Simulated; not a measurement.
# How the gap and the level of S_Si in Si (Fd-3m) follow the exchange fraction

Aim: the (+2/+1) level of S_Si in Si (Fd-3m) as a function of the share of exact exchange, with the cost of each choice. The model is a cell of 128 host atoms with 1 Si taken out and 1 S put in; the atoms are relaxed once and then held.

Program: an electronic-structure code. Level of theory: plane-wave PAW DFT; relaxations with PBEsol, then single points with HSE06 form with several shares of exact exchange, on supercells at fixed charge in a uniform background. Results are calculated unless marked as measured.

Most raw output is cut from this account.

In doubt: a hybrid run on one k-point (in some of the runs), which bears on gaps, levels and energies.

### 1. Set-up

The cell holds 128 atoms: 127 Si and 1 S. Cell: a = 15.368 Å, b = 15.368 Å, c = 15.368 Å, α = 60.0°, β = 60.0°, γ = 60.0°. It derives from Si (space group Fd-3m). Nearest the centre at fractional (0.438, 0.438, 0.438): S43 at 0.00 Å, Si52 at 2.35 Å, Si44 at 2.35 Å, Si46 at 2.35 Å, Si76 at 2.35 Å, Si13 at 3.84 Å, Si19 at 3.84 Å, Si11 at 3.84 Å. The cell carries charge +2.

Known beforehand: the electronic dielectric constant, 13.28, and the static one, 13.28, computed on the host (DFPT, PBEsol).

The cell's shortest repeat is 15.4 Å.

### 2. Relaxing both charge states, PBEsol

The study needs fixed structures, so each charge is relaxed once, at one point at (¼, ¼, ¼), from small random displacements that break the symmetry of the site.

Input file qp2.relax/input.yaml:

```yaml
crystal:
  lattice:
    - [0.0, 2.71673857, 2.71673857]
    - [2.71673857, 0.0, 2.71673857]
    - [2.71673857, 2.71673857, 0.0]
  atoms:
    - { symbol: Si, position: [0.75, 0.75, 0.75] }
    - { symbol: Si, position: [0.5, 0.5, 0.5] }
  supercell: [4, 4, 4]
  defects: [{ substitution: { at: 42, symbol: S } }]
total_charge: 2
basis:
  ecutwfc: 420
  xc_grid: 2
hamiltonian:
  xc: pbesol
  pseudopotentials: { kind: paw, paw: { folder: soft_1 }, xc_functional: pbe }
kpoints:
  mp_grid: { grid: [1, 1, 1], shift: [0.25, 0.25, 0.25] }
scf:
  occupations: { method: fixed }
  max_iter: 60
output:
  forces: true
  charged_corrections:
    epsilon: 13.28
    static_epsilon: 13.28
    defect_position: [0.4375, 0.4375, 0.4375]
relax:
  f_tol: 0.015
  max_steps: 60
  random_displacement: { amplitude: 0.04, seed: 7093 }
checkpoint:
  write: "../qp2.relax.run"
  compress: false
  write_wavefunctions: true
  write_every: 100000
```

Started as:

```bash
$ dft run input.yaml --threads 32 --pin off --max-ram 84787MiB --backend cuda --events-out ev --progress --plain --runs-dir out --max-vram 78GiB
```

Elapsed: 9.9 s, on 1 × NVIDIA GB200 with 32 threads of Arm Neoverse V2, shared host; peak memory 1.9 GiB.

Step by step:

```csv
step,energy less that of the first step (eV),largest force component (eV/Å)
1,0.0000,1.0921
2,-1.4986,0.3230
3,-1.6078,0.0550
4,-1.6011,0.0808
5,-1.6118,0.0126
```

Relaxation step 4 was tried and not accepted.

The atoms that moved most (Å, from the sites as typed, ahead of the random displacement, the mean shift of all atoms taken out):

```csv
atom,dx,dy,dz,length
Si44,-0.053,-0.053,-0.052,0.091
Si76,-0.035,0.045,0.045,0.072
Si52,0.044,-0.034,0.045,0.072
Si46,0.044,0.045,-0.034,0.072
Si45,0.009,0.009,0.045,0.047
Si75,0.044,0.010,0.009,0.046
Si51,0.010,0.043,0.010,0.045
Si41,-0.010,-0.011,0.034,0.037
```

Neighbours of S43 at the end:

```csv
atom,distance (Å)
Si44,2.423
Si46,2.430
Si52,2.432
Si76,2.432
Si35,3.839
Si11,3.840
Si41,3.841
Si13,3.845
Si37,3.845
Si19,3.846
Si67,3.847
Si73,3.847
Si49,3.848
Si45,3.871
Si75,3.873
Si51,3.874
```

| charge | moment set (μB) | steps | largest displacement (Å) | time |
| --- | --- | --- | --- | --- |
| +1 | 1 | 5 | 0.11 | 13 s |
| +2 | 0 | 5 | 0.09 | 9.9 s |

The relaxation ends 13 meV an atom lower than the displaced start, with a largest force component of 0.013 eV/Å.

### 3. First setting: 0.1

Exact exchange opens the gap of the host. A level of a localised state need not follow either band edge, so its distance to each edge changes.

Input file qp2.a10/input.yaml:

```yaml
crystal:
  checkpoint: "../qp2.relax.run"
  host: checkpoint
total_charge: 2
basis:
  ecutwfc: 420
  xc_grid: 2
hamiltonian:
  xc: { preset: hse06, exx: 0.1 }
  pseudopotentials: { kind: paw, paw: { folder: soft_1 } }
kpoints:
  mp_grid: { grid: [1, 1, 1], shift: [0.25, 0.25, 0.25] }
scf:
  occupations: { method: fixed }
  max_iter: 60
output:
  forces: true
  charged_corrections:
    epsilon: 13.28
    static_epsilon: 13.28
    defect_position: [0.4375, 0.4375, 0.4375]
  eigenvalues: true
  eigenstates: { localisation: true }
checkpoint:
  read: "../qp2.relax.run"
  write: "../qp2.a10.run"
  compress: false
  write_wavefunctions: false
  write_every: 100000
```

Run time: 19 s. Hardware: 1 × NVIDIA GB200 with 32 threads; peak memory 5 GiB; 84 s of CPU time.

Both charges and the host at this setting go to place-levels, which corrects for the image charge and aligns the potentials.

Input file levels.a10.yaml:

```yaml
host:
  run: host.a10.run
states: [qp1_M1.a10.run, qp2.a10.run]
geometry_from:
  qp1_M1.a10.run: qp1_M1.relax.run
  qp2.a10.run: qp2.relax.run
  host.a10.run: host.relax.run
```

Started as:

```bash
$ dft place-levels levels.a10.yaml -- --threads 32 --pin off --max-ram 84787MiB
```

The job ended after 0.19 s (32 threads).

At this setting the gap is 0.766 eV and (+2/+1) lies 0.005 eV above the valence top.

### 4. The other settings

In the defect's inputs only the studied keys change. The next input; the others follow the same pattern (0.25, 0.3 and 0.4):

qp2.a20/input.yaml, as its differences from qp2.a10/input.yaml of step 3:

```diff
@@ -8,3 +8,3 @@
 hamiltonian:
-  xc: { preset: hse06, exx: 0.1 }
+  xc: { preset: hse06, exx: 0.2 }
   pseudopotentials: { kind: paw, paw: { folder: soft_1 } }
@@ -25,3 +25,3 @@
   read: "../qp2.relax.run"
-  write: "../qp2.a10.run"
+  write: "../qp2.a20.run"
   compress: false
```

### 5. Result against cost

Times of the states on 1 × NVIDIA GB200 with 32 threads of Arm Neoverse V2, shared host; the host is run again at each setting:

```csv
share of exact exchange,gap (eV),(+2/+1) above the valence top (eV),under the conduction bottom (eV),"time, both charge states","time, host and placing",peak memory of a state (GiB)
0.1,0.766,0.005,0.761,66 s,2.7 min,5.9
0.2,0.989,0.180,0.809,65 s,2.6 min,5.9
0.25,1.105,0.272,0.833,66 s,2.5 min,5.9
0.3,1.224,0.367,0.857,68 s,2.4 min,6.0
0.4,1.470,0.567,0.903,67 s,1.9 min,5.9
```

### 6. Results

```
(plus 2/plus 1) level, 0.1         : 0.00 eV
(plus 2/plus 1) level, 0.2         : 0.18 eV
(plus 2/plus 1) level, 0.25        : 0.27 eV
(plus 2/plus 1) level, 0.3         : 0.37 eV
(plus 2/plus 1) level, 0.4         : 0.57 eV
slope of the gap among the hybrids : 0.23 eV per 0.1 of exact exchange
```

From a share of 0.1 to 0.4 the gap opens from 0.77 to 1.47 eV and (+2/+1) moves from 0.00 to 0.57 eV above the valence top. Among the hybrids, by fitted slopes, the level takes 80 % of the gap's opening, between the two edges. The atoms were held at the semilocal structure, so a distortion that exact exchange would bring is missing. The program warns that hybrid band edges depend on the exchange mesh, which was not varied here; the gaps and slopes may carry that error. Only the charges +1 and +2 were run, each from one start, so (+2/+1) need not be a change between stable states. At 0.1, 0.2, 0.25, 0.3 and 0.4 the program warns that a filled state reaches beyond the cell, so that a hybrid's gap, moments and forces can be wrong at one k-point: the state may not be bound, and these numbers are no reliable defect level. Left out, since run at other k-points: 0 (PBEsol). What this leaves open: one k-point off the zone centre stands for the whole zone; the structures are those of PBEsol.

[Logs are printed without paths, hosts, clocks, repeated set-up lines and the standing remarks that a program may print on its own settings, such as how far it seeks lower states.]

[Hosts, paths, dates, database ids (printed as entryN), source tags and the programs' standing remarks are cut or masked in the printed files.]

[Where a table of states has a column of steps, it counts the stored structures, which are thinned; the runs took as many ionic steps or more.]

[For some hosts the program warned that the k-mesh of the response run may be too coarse for force constants and the static dielectric constant; such warnings are not shown here.]
